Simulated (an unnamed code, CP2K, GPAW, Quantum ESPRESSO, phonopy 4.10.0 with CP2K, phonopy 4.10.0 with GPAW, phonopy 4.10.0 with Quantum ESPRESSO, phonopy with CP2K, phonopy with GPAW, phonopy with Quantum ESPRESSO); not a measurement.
# BN (P6_3/mmc): frozen phonons in the unit cell

Wanted: relaxed cell and Γ modes of BN (P6_3/mmc), from more than one program.

Program: Quantum ESPRESSO 7.5. Level of theory: DFT LDA, scalar-relativistic, plane waves, JTH PAW pseudopotentials (first level). Results are calculated unless marked as measured.

This is a report of a sequence of runs, with most program output left out.

The database entry behind the starting cell differs from later determinations by our own check (about 0.3 % short, minor phase), so it need not match the best structure at ambient conditions.

**1. Set-up**

The structure is hexagonal, space group P6_3/mmc (No. 194). The conventional cell has a = 2.498 Å, b = 2.498 Å, c = 6.636 Å, α = 90.00°, β = 90.00°, γ = 120.00°. Nearest to B lie 3 N at 1.44 Å. Nearest to N lie 3 B at 1.44 Å. Farther neighbours and most contacts between anions are not listed.

**2. A first look**

A cheap run with smearing and empty bands tells whether the crystal has a gap, which sets the smearing width and the k meshes later on.

This step: DFT LDA, scalar-relativistic, plane waves, PAW; PAW set soft_1 (unnamed code).

Contents of input.yaml:

```yaml
crystal:
  lattice:
    - [2.49824, 0.0, 0.0]
    - [-1.24912, 2.1635393048, 0.0]
    - [0.0, 0.0, 6.6357]
  atoms:
    - { symbol: B, position: [0.3333333333, 0.6666666667, 0.25] }
    - { symbol: B, position: [0.6666666667, 0.3333333333, 0.75] }
    - { symbol: "N", position: [0.3333333333, 0.6666666667, 0.75] }
    - { symbol: "N", position: [0.6666666667, 0.3333333333, 0.25] }
kpoints:
  mp_grid: { grid: [9, 9, 4] }
hamiltonian:
  xc: lda
  pseudopotentials: { kind: paw, paw: { folder: soft_1 }, xc_functional: pbe }
scf:
  occupations: { method: gaussian, width: 0.1 }
output:
  forces: true
  stress: true
  eigenvalues: true
```

Launch:

```
dft run input.yaml --threads 4 --pin off --max-ram 9216MiB --backend cpu --events-out ev --progress --plain --runs-dir out
```

It took 0.86 s on 4 threads of Arm Neoverse V2, shared host; peak memory 0.26 GiB; 1.6 s of CPU time.

Worked out from the results:

| Property | Result |
| --- | --- |
| pressure | -3.116 GPa |
| gap on the k-mesh | 4.226 eV |
| volume per atom | 8.967 Å³ |

A gap of 4.2 eV opens on this mesh, so the crystal is taken as an insulator; the start stands at -3.1 GPa.

**3. The level's own cell, Quantum ESPRESSO LDA**

A level has its own equilibrium cell, which is sought here; levels that aren't relaxed below take the first one's cell. Plane waves with JTH PAW potentials: the basis doesn't move with the atoms and converges with the cutoff.

This step: DFT LDA, scalar-relativistic, plane waves, JTH PAW pseudopotentials (Quantum ESPRESSO 7.5).

Contents of relax.py:

```python
import os
import numpy as np
from ase.io import read, write
from ase.calculators.espresso import Espresso, EspressoProfile
from ase.constraints import FixSymmetry
from ase.optimize import BFGS
from ase.filters import FrechetCellFilter

def calculator(label):
    return Espresso(profile=EspressoProfile(command='mpirun -n 4 pw.x -nk 4', pseudo_dir=os.path.abspath('pseudo')), directory=label,
                    pseudopotentials={'B': 'B.upf', 'N': 'N.upf'}, kpts=(9, 9, 4),
                    input_data=dict(ecutwfc=68.0, ecutrho=340.0, occupations='smearing', smearing='gaussian', degauss=0.002, conv_thr=1e-10,
                                    mixing_beta=0.7, electron_maxstep=200, tprnfor=True, tstress=True))

atoms = read('POSCAR')
atoms.set_constraint(FixSymmetry(atoms, symprec=1e-3))
atoms.calc = calculator('relax')
opt = BFGS(FrechetCellFilter(atoms), trajectory='relax.traj')
if not opt.run(fmax=0.002, steps=80):
    raise RuntimeError('relaxation not converged')
print('cell', atoms.cell.cellpar().round(4), 'volume per atom', round(atoms.get_volume() / len(atoms), 4))
```

Contents of POSCAR:

```
B  N 
 1.0000000000000000
     2.4982400000000000    0.0000000000000000    0.0000000000000000
    -1.2491200000000000    2.1635393048000000    0.0000000000000000
     0.0000000000000000    0.0000000000000000    6.6356999999999999
 B   N  
   2   2
Direct
  0.3333333332999999  0.6666666666999999  0.2500000000000000
  0.6666666667000001  0.3333333333000000  0.7500000000000000
  0.3333333332999999  0.6666666666999999  0.7500000000000000
  0.6666666667000001  0.3333333333000000  0.2500000000000000
```

Launch:

```
python relax.py
```

The steps of the relaxation:

```csv
step,energy less that of the first step (eV),volume (Å³)
1,0.0000,35.87
2,-0.0017,35.79
3,-0.0041,35.52
4,-0.0041,35.52
5,-0.0052,34.82
6,-0.0051,34.56
7,-0.0051,34.46
8,-0.0051,34.47
```

```csv
"conventional cell, symmetrised",before,after,change
a (Å),2.498,2.488,-0.4 %
b (Å),2.498,2.488,-0.4 %
c (Å),6.636,6.431,-3.1 %
volume (Å³/atom),8.97,8.62,-3.9 %
```

The relaxed structure:

```cif
data_structure
_symmetry_space_group_name_H-M 'P 1'
_symmetry_Int_Tables_number 1
_cell_length_a 2.4877
_cell_length_b 2.4877
_cell_length_c 6.4314
_cell_angle_alpha 90.000
_cell_angle_beta 90.000
_cell_angle_gamma 120.000
_cell_volume 34.47
loop_
_atom_site_label
_atom_site_type_symbol
_atom_site_fract_x
_atom_site_fract_y
_atom_site_fract_z
_atom_site_occupancy
B1 B 0.33333 0.66667 0.25000 1
B2 B 0.66667 0.33333 0.75000 1
N3 N 0.33333 0.66667 0.75000 1
N4 N 0.66667 0.33333 0.25000 1
```

Worked out from the results:

| Item | Value |
| --- | --- |
| volume per atom | 8.617 Å³ |

The cutoff is raised for this step, since the stress converges more slowly than the forces and a low one would shrink the cell.

**4. Forces on displaced atoms, Quantum ESPRESSO LDA (own cell)**

At the zone centre all cells move alike, so single atoms of the unit cell are moved, by 0.02 Å along the few directions that symmetry leaves unlike.

Contents of forces.py:

```python
import os
import numpy as np
from ase.io import read, write
from ase.calculators.espresso import Espresso, EspressoProfile
from glob import glob

def calculator(label):
    return Espresso(profile=EspressoProfile(command='mpirun -n 4 pw.x -nk 4', pseudo_dir=os.path.abspath('pseudo')), directory=label,
                    pseudopotentials={'B': 'B.upf', 'N': 'N.upf'}, kpts=(9, 9, 4),
                    input_data=dict(ecutwfc=50.0, ecutrho=250.0, occupations='smearing', smearing='gaussian', degauss=0.002, conv_thr=1e-10,
                                    mixing_beta=0.7, electron_maxstep=200, tprnfor=True, tstress=False))

forces = []
for name in sorted(glob('POSCAR-*')):
    atoms = read(name, format='vasp')
    atoms.calc = calculator(name.replace('POSCAR', 'disp'))
    forces.append(atoms.get_forces())
    print(name, 'energy', round(atoms.get_potential_energy(), 6), 'eV  largest force', round(float(abs(forces[-1]).max()), 5), 'eV/A', flush=True)
np.save('forces.npy', np.array(forces))
```

Contents of POSCAR:

```
B  N 
 1.0000000000000000
     2.4876732072089536    0.0000000000000000    0.0000000000000000
    -1.2438366036044768    2.1543881937568634    0.0000000000000000
     0.0000000000000000    0.0000000000000000    6.4313545000000021
 B   N  
   2   2
Direct
  0.3333333333333333  0.6666666666666666  0.2500000000000000
  0.6666666666666666  0.3333333333333333  0.7500000000000000
  0.3333333333333333  0.6666666666666666  0.7500000000000000
  0.6666666666666666  0.3333333333333333  0.2500000000000000
```

Contents of displace.py:

```python
import phonopy
from phonopy.interface.calculator import read_crystal_structure, write_supercells_with_displacements

cell, info = read_crystal_structure('POSCAR', interface_mode='vasp')
ph = phonopy.Phonopy(cell, supercell_matrix=[1, 1, 1], primitive_matrix='P')
ph.generate_displacements(distance=0.02)
write_supercells_with_displacements('vasp', ph.supercell, ph.supercells_with_displacements)
ph.save('phonopy_disp.yaml')
print(len(ph.supercells_with_displacements), 'displaced supercells of', len(ph.supercell), 'atoms')
```

Launch:

```
python displace.py
python forces.py
```

The largest force component is 0.31 eV/Å. The forces are taken at 50 Ry, well under the cutoff of the relaxation, so they carry a larger basis error.

**5. Force constants by phonopy, Quantum ESPRESSO LDA (own cell)**

Forces over shifts give the constants, symmetry fills in the rest, and the drift of the forces is removed so that the acoustic modes vanish at Γ.

Contents of phonons.py:

```python
import numpy as np
import phonopy

ph = phonopy.load('phonopy_disp.yaml', produce_fc=False, is_nac=False)
f = np.load('forces.npy')
ph.forces = f - f.mean(axis=1, keepdims=True)
ph.produce_force_constants()
ph.symmetrize_force_constants()
ph.run_qpoints([[0, 0, 0]])
print('THz', np.round(ph.qpoints.frequencies[0], 3))
ph.set_irreps([0, 0, 0], degeneracy_tolerance=0.05)
ph.show_irreps()
```

Launch:

```
python phonons.py
```

Numbers from this step:

```
highest optical zone-centre mode (no LO-TO term) : 1387 cm⁻¹
lowest optical zone-centre mode                  : 52.33 cm⁻¹
```

No LO-TO term; unit eigenvectors of the mass-weighted matrix. Modes at Γ, with each element's share of the kinetic energy:

```csv
mode,frequency (cm⁻¹),B %,N %
1,0.0,44,56
2,0.0,44,56
3,0.0,44,56
4,52.3,44,56
5,52.3,44,56
6,121.2,44,56
7,748.6,56,44
8,810.5,56,44
9,1387.3,56,44
10,1387.3,56,44
11,1387.3,56,44
12,1387.3,56,44
```

Displacements in mode 5 (52.3 cm⁻¹), the largest set to 1:
```
B1   1.00 -0.16  0.00
B2  -1.00  0.16  0.00
N3  -1.00  0.16  0.00
N4   1.00 -0.16  0.00
```

Displacements in mode 7 (748.6 cm⁻¹), the largest set to 1:
```
B1   0.00  0.00  1.00
B2   0.00  0.00  1.00
N3   0.00  0.00 -0.77
N4   0.00  0.00 -0.77
```

The lowest optical mode at Γ lies at 52 cm⁻¹.

**6. Relaxing the cell, GPAW LDA**

A level has its own equilibrium cell, which is sought here; levels that aren't relaxed below take the first one's cell. Plane waves don't move with the atoms and converge with the cutoff; the PAW setups add fixed atomic parts.

This step: DFT LDA, scalar-relativistic, plane waves, GPAW PAW setups (GPAW 26.7.0).

Contents of relax.py:

```python
import os
import numpy as np
from ase.io import read, write
from gpaw import GPAW, PW, FermiDirac
from ase.constraints import FixSymmetry
from ase.optimize import BFGS
from ase.filters import FrechetCellFilter

def calculator(label):
    return GPAW(mode=PW(850), xc='LDA', kpts={'size': (9, 9, 4), 'gamma': True}, occupations=FermiDirac(0.01),
                convergence={'forces': 1e-4, 'density': 1e-7}, maxiter=200, txt=label + '.txt')

atoms = read('POSCAR')
atoms.set_constraint(FixSymmetry(atoms, symprec=1e-3))
atoms.calc = calculator('relax')
opt = BFGS(FrechetCellFilter(atoms), trajectory='relax.traj')
if not opt.run(fmax=0.002, steps=80):
    raise RuntimeError('relaxation not converged')
print('cell', atoms.cell.cellpar().round(4), 'volume per atom', round(atoms.get_volume() / len(atoms), 4))
```

POSCAR is that of step 4.

Launch:

```
mpirun -n 4 gpaw python relax.py
```

Step by step:

```csv
step,energy less that of the first step (eV),volume (Å³)
1,0.0000,34.47
2,0.0000,34.47
3,-0.0001,34.49
4,-0.0001,34.49
5,0.0000,34.41
6,0.0003,34.32
7,0.0006,34.21
8,0.0007,34.19
9,0.0007,34.19
```

```csv
"conventional cell, symmetrised",before,after,change
a (Å),2.488,2.489,+0.0 %
b (Å),2.488,2.489,+0.0 %
c (Å),6.431,6.374,-0.9 %
volume (Å³/atom),8.62,8.55,-0.8 %
```

Final coordinates:

```
CELL_PARAMETERS angstrom
2.48867 0.00000 0.00000
-1.24433 2.15525 0.00000
0.00000 0.00000 6.37410
ATOMIC_POSITIONS crystal
B 0.33333 0.66667 0.25000
B 0.66667 0.33333 0.75000
N 0.33333 0.66667 0.75000
N 0.66667 0.33333 0.25000
```

Numbers from this step:

```yaml
volume_per_atom: 8.547 Å³
```

Its volume is 0.8 % below that of the first level. The cutoff is raised for this step, since the stress converges more slowly than the forces and a low one would shrink the cell.

**7. Forces on displaced atoms, GPAW LDA (own cell)**

Contents of forces.py:

```python
import os
import numpy as np
from ase.io import read, write
from gpaw import GPAW, PW, FermiDirac
from glob import glob
from ase.parallel import parprint, world

def calculator(label):
    return GPAW(mode=PW(650), xc='LDA', kpts={'size': (9, 9, 4), 'gamma': True}, occupations=FermiDirac(0.01),
                convergence={'forces': 1e-4, 'density': 1e-7}, maxiter=200, txt=label + '.txt')

forces = []
for name in sorted(glob('POSCAR-*')):
    atoms = read(name, format='vasp')
    atoms.calc = calculator(name.replace('POSCAR', 'disp'))
    forces.append(atoms.get_forces())
    parprint(name, 'energy', round(atoms.get_potential_energy(), 6), 'eV  largest force', round(float(abs(forces[-1]).max()), 5), 'eV/A', flush=True)
if world.rank == 0:
    np.save('forces.npy', np.array(forces))
```

Contents of POSCAR:

```
B  N 
 1.0000000000000000
     2.4886675135257530    0.0000000000000000    0.0000000000000000
    -1.2443337317628760    2.1552493027201116    0.0000000000000000
     0.0000000000000000    0.0000000000000000    6.3740980000000018
 B   N  
   2   2
Direct
  0.3333333333333333  0.6666666666666666  0.2500000000000000
  0.6666666666666666  0.3333333333333333  0.7499999999999999
  0.3333333333333333  0.6666666666666666  0.7499999999999999
  0.6666666666666666  0.3333333333333333  0.2500000000000000
```

displace.py is that of step 4.

Launch:

```
python displace.py
mpirun -n 4 gpaw python forces.py
```

Worked out from the results:

```
net force left over, by displaced cell : 5.00e-5, 1.60e-4 eV/Å
```

The largest force component is 0.31 eV/Å. The forces are taken at 650 eV, well under the cutoff of the relaxation, so they carry a larger basis error.

**8. Force constants by phonopy, GPAW LDA (own cell)**

phonons.py is that of step 5.

Launch:

```
python phonons.py
```

Worked out from the results:

* lowest optical zone-centre mode: 55.84 cm⁻¹

No LO-TO term; unit eigenvectors of the mass-weighted matrix. The modes at Γ (shares of kinetic energy by element, %):

```csv
mode,frequency (cm⁻¹),B %,N %
1,0.0,44,56
2,0.0,44,56
3,0.0,44,56
4,55.8,44,56
5,55.8,44,56
6,127.3,44,56
7,743.1,56,44
8,807.7,56,44
9,1386.8,56,44
10,1386.8,56,44
11,1386.8,56,44
12,1386.8,56,44
```

The highest optical mode goes from 1387.3 cm⁻¹ in the first level to 1386.8 cm⁻¹, in a cell 0.8 % smaller.

**9. The two compared: Quantum ESPRESSO LDA JTH PAW 50 (own cell) and GPAW LDA 650 (own cell)**

Modes are matched by rank at each shared wavevector, so modes of unlike symmetry can be paired where their order differs.

Numbers from this step:

```yaml
root_mean_square_difference: 3.36 cm⁻¹
largest_difference: 6.17 cm⁻¹
```

Mode numbers are those of the first run; the acoustic modes at Γ are left out. Frequencies side by side, by row:

```csv
q (reciprocal lattice),mode,Quantum ESPRESSO LDA JTH PAW 50 (own cell) (cm⁻¹),GPAW LDA 650 (own cell) (cm⁻¹)
0 0 0,4,52.33,55.84
0 0 0,5,52.33,55.84
0 0 0,6,121.2,127.3
0 0 0,7,748.6,743.1
0 0 0,8,810.5,807.7
0 0 0,9,1387,1387
0 0 0,10,1387,1387
0 0 0,11,1387,1387
0 0 0,12,1387,1387
```

The largest difference on the solved modes is 6.2 cm⁻¹, 0.44 % of the first level's highest frequency, between 121 and 127 cm⁻¹ as paired by rank.

**10. The level's own cell, CP2K LDA DZVP-MOLOPT-SR-GTH**

A level has its own equilibrium cell, which is sought here; levels that aren't relaxed below take the first one's cell. Gaussian orbitals (DZVP-MOLOPT-SR-GTH) carry the states and a plane-wave grid the density; both limit the forces.

This step: DFT LDA, Gaussian and plane waves, DZVP-MOLOPT-SR-GTH basis, GTH pseudopotentials (CP2K 2026.2).

Contents of relax.py:

```python
import os
import numpy as np
from ase.io import read, write
from ase.units import Rydberg
from ase.calculators.cp2k import CP2K
from ase.constraints import FixSymmetry
from ase.optimize import BFGS
from ase.filters import FrechetCellFilter

INP = '''&FORCE_EVAL
 &DFT
  &XC
   &XC_FUNCTIONAL PADE
   &END
  &END
  &MGRID
   REL_CUTOFF 60
  &END
  &QS
   EPS_DEFAULT 1E-12
  &END
  &KPOINTS
   SCHEME MONKHORST-PACK 9 9 4
   GAMMA_CENTERED T
  &END
  &SCF
   EPS_SCF 2E-8
   SCF_GUESS ATOMIC
   ADDED_MOS 8
   &DIAGONALIZATION
   &END
   &MIXING
    METHOD BROYDEN_MIXING
    ALPHA 0.2
    NBUFFER 10
   &END
   &SMEAR
    METHOD FERMI_DIRAC
    ELECTRONIC_TEMPERATURE 300
   &END
  &END
 &END
&END'''

def calculator(label):
    return CP2K(command='mpirun -n 4 cp2k.psmp -s', label=label, xc=None, basis_set='DZVP-MOLOPT-SR-GTH', basis_set_file='BASIS_MOLOPT',
                potential_file='GTH_POTENTIALS', pseudo_potential='GTH-PADE', cutoff=1200 * Rydberg, max_scf=200,
                stress_tensor=True, print_level='MEDIUM', inp=INP)

atoms = read('POSCAR')
atoms.set_constraint(FixSymmetry(atoms, symprec=1e-3))
atoms.calc = calculator('relax')
opt = BFGS(FrechetCellFilter(atoms), trajectory='relax.traj')
if not opt.run(fmax=0.002, steps=80):
    raise RuntimeError('relaxation not converged')
print('cell', atoms.cell.cellpar().round(4), 'volume per atom', round(atoms.get_volume() / len(atoms), 4))
```

Contents of POSCAR:

```
B  N 
 1.0000000000000000
     2.4876732072089536    0.0000000000000000    0.0000000000000000
    -1.2438366036044768    2.1543881937568634    0.0000000000000000
     0.0000000000000000    0.0000000000000000    6.4313545000000021
 B   N  
   2   2
Direct
  0.3333333333333333  0.6666666666666666  0.2500000000000000
  0.6666666666666666  0.3333333333333333  0.7500000000000000
  0.3333333333333333  0.6666666666666666  0.7500000000000000
  0.6666666666666666  0.3333333333333333  0.2500000000000000
```

Launch:

```
python relax.py
```

The steps of the relaxation:

```csv
step,energy less that of the first step (eV),largest force (eV/Å),volume (Å³)
1,0.0000,0.0009,34.47
2,-0.0001,0.0009,34.49
3,-0.0004,0.0009,34.57
4,-0.0004,0.0009,34.58
5,-0.0007,0.0009,34.80
6,-0.0009,0.0010,34.95
7,-0.0010,0.0010,35.05
8,-0.0010,0.0010,35.05
```

```csv
"conventional cell, symmetrised",before,after,change
a (Å),2.488,2.491,+0.1 %
b (Å),2.488,2.491,+0.1 %
c (Å),6.431,6.525,+1.4 %
volume (Å³/atom),8.62,8.76,+1.7 %
```

The relaxed structure:

```xyz
4
Lattice="2.4906 0.0000 0.0000 -1.2453 2.1570 0.0000 0.0000 0.0000 6.5246" Properties=species:S:1:pos:R:3 pbc="T T T"
B     0.0000    1.4380    1.6311
B     1.2453    0.7190    4.8934
N     0.0000    1.4380    4.8934
N     1.2453    0.7190    1.6311
```

Numbers from this step:

* volume per atom: 8.763 Å³

Its volume is 1.7 % above that of the first level.

**11. Displaced cells, CP2K LDA DZVP-MOLOPT-SR-GTH (own cell)**

Contents of forces.py:

```python
import os
import numpy as np
from ase.io import read, write
from ase.units import Rydberg
from ase.calculators.cp2k import CP2K
from glob import glob

INP = '''&FORCE_EVAL
 &DFT
  &XC
   &XC_FUNCTIONAL PADE
   &END
  &END
  &MGRID
   REL_CUTOFF 60
  &END
  &QS
   EPS_DEFAULT 1E-12
  &END
  &KPOINTS
   SCHEME MONKHORST-PACK 9 9 4
   GAMMA_CENTERED T
  &END
  &SCF
   EPS_SCF 2E-8
   SCF_GUESS ATOMIC
   ADDED_MOS 8
   &DIAGONALIZATION
   &END
   &MIXING
    METHOD BROYDEN_MIXING
    ALPHA 0.2
    NBUFFER 10
   &END
   &SMEAR
    METHOD FERMI_DIRAC
    ELECTRONIC_TEMPERATURE 300
   &END
  &END
 &END
&END'''

def calculator(label):
    return CP2K(command='mpirun -n 4 cp2k.psmp -s', label=label, xc=None, basis_set='DZVP-MOLOPT-SR-GTH', basis_set_file='BASIS_MOLOPT',
                potential_file='GTH_POTENTIALS', pseudo_potential='GTH-PADE', cutoff=1200 * Rydberg, max_scf=200,
                stress_tensor=False, print_level='MEDIUM', inp=INP)

forces = []
for name in sorted(glob('POSCAR-*')):
    atoms = read(name, format='vasp')
    atoms.calc = calculator(name.replace('POSCAR', 'disp'))
    forces.append(atoms.get_forces())
    print(name, 'energy', round(atoms.get_potential_energy(), 6), 'eV  largest force', round(float(abs(forces[-1]).max()), 5), 'eV/A', flush=True)
    atoms.calc.close()
np.save('forces.npy', np.array(forces))
```

Contents of POSCAR:

```
B  N 
 1.0000000000000000
     2.4906323827438057    0.0000000000000000    0.0000000000000000
    -1.2453161913719029    2.1569509149443027    0.0000000000000000
     0.0000000000000000    0.0000000000000000    6.5245962000000004
 B   N  
   2   2
Direct
  0.3333333333333333  0.6666666666666666  0.2500000000000000
  0.6666666666666666  0.3333333333333333  0.7499999999999999
  0.3333333333333333  0.6666666666666666  0.7499999999999999
  0.6666666666666666  0.3333333333333333  0.2500000000000000
```

displace.py is that of step 7.

Launch:

```
python displace.py
python forces.py
```

Worked out from the results:

| Property | Result |
| --- | --- |
| net force left over, by displaced cell | 3.00e-5, 0.00156 eV/Å |

The largest force component is 0.31 eV/Å.

**12. From forces to phonons, CP2K LDA DZVP-MOLOPT-SR-GTH (own cell)**

phonons.py is that of step 8.

Launch:

```
python phonons.py
```

Worked out from the results:

```
highest optical zone-centre mode (no LO-TO term) : 1392 cm⁻¹
lowest optical zone-centre mode                  : 53.14 cm⁻¹
```

No LO-TO term; unit eigenvectors of the mass-weighted matrix. The modes at Γ (shares of kinetic energy by element, %):

```csv
mode,frequency (cm⁻¹),B %,N %
1,0.0,44,56
2,0.0,44,56
3,0.0,44,56
4,53.1,44,56
5,53.1,44,56
6,110.7,44,56
7,742.9,56,44
8,807.9,56,44
9,1391.6,56,44
10,1391.6,56,44
11,1391.8,56,44
12,1391.8,56,44
```

The highest optical mode goes from 1387 cm⁻¹ in the first level to 1392 cm⁻¹, in a cell 1.7 % larger.

**13. Side by side: Quantum ESPRESSO LDA JTH PAW 50 (own cell) and CP2K LDA DZVP-MOLOPT-SR-GTH 1200 (own cell)**

Modes are paired by rank here, not by symmetry.

Numbers from this step:

| Property | Result |
| --- | --- |
| root-mean-square difference | 5.03 cm⁻¹ |
| largest difference | 10.5 cm⁻¹ |

Mode numbers are those of the first run; the acoustic modes at Γ are left out. Frequencies side by side, by row:

```csv
q (reciprocal lattice),mode,Quantum ESPRESSO LDA JTH PAW 50 (own cell) (cm⁻¹),CP2K LDA DZVP-MOLOPT-SR-GTH 1200 (own cell) (cm⁻¹)
0 0 0,4,52.33,53.14
0 0 0,5,52.33,53.14
0 0 0,6,121.2,110.7
0 0 0,7,748.6,742.9
0 0 0,8,810.5,807.9
0 0 0,9,1387,1392
0 0 0,10,1387,1392
0 0 0,11,1387,1392
0 0 0,12,1387,1392
```

The largest difference on the solved modes is 10.5 cm⁻¹, 0.76 % of the first level's highest frequency, between 121 and 111 cm⁻¹ as paired by rank.

(Continued in part 2 of 2.)

[Host names and launcher messages were left out of these logs when they were recorded.]

[Logs are printed without paths, hosts, clocks, repeated set-up lines and the standing remarks that a program may print on its own settings, such as how far it seeks lower states.]

[Hosts, paths, dates, database ids (printed as entryN), source tags and the programs' standing remarks are cut or masked in the printed files.]
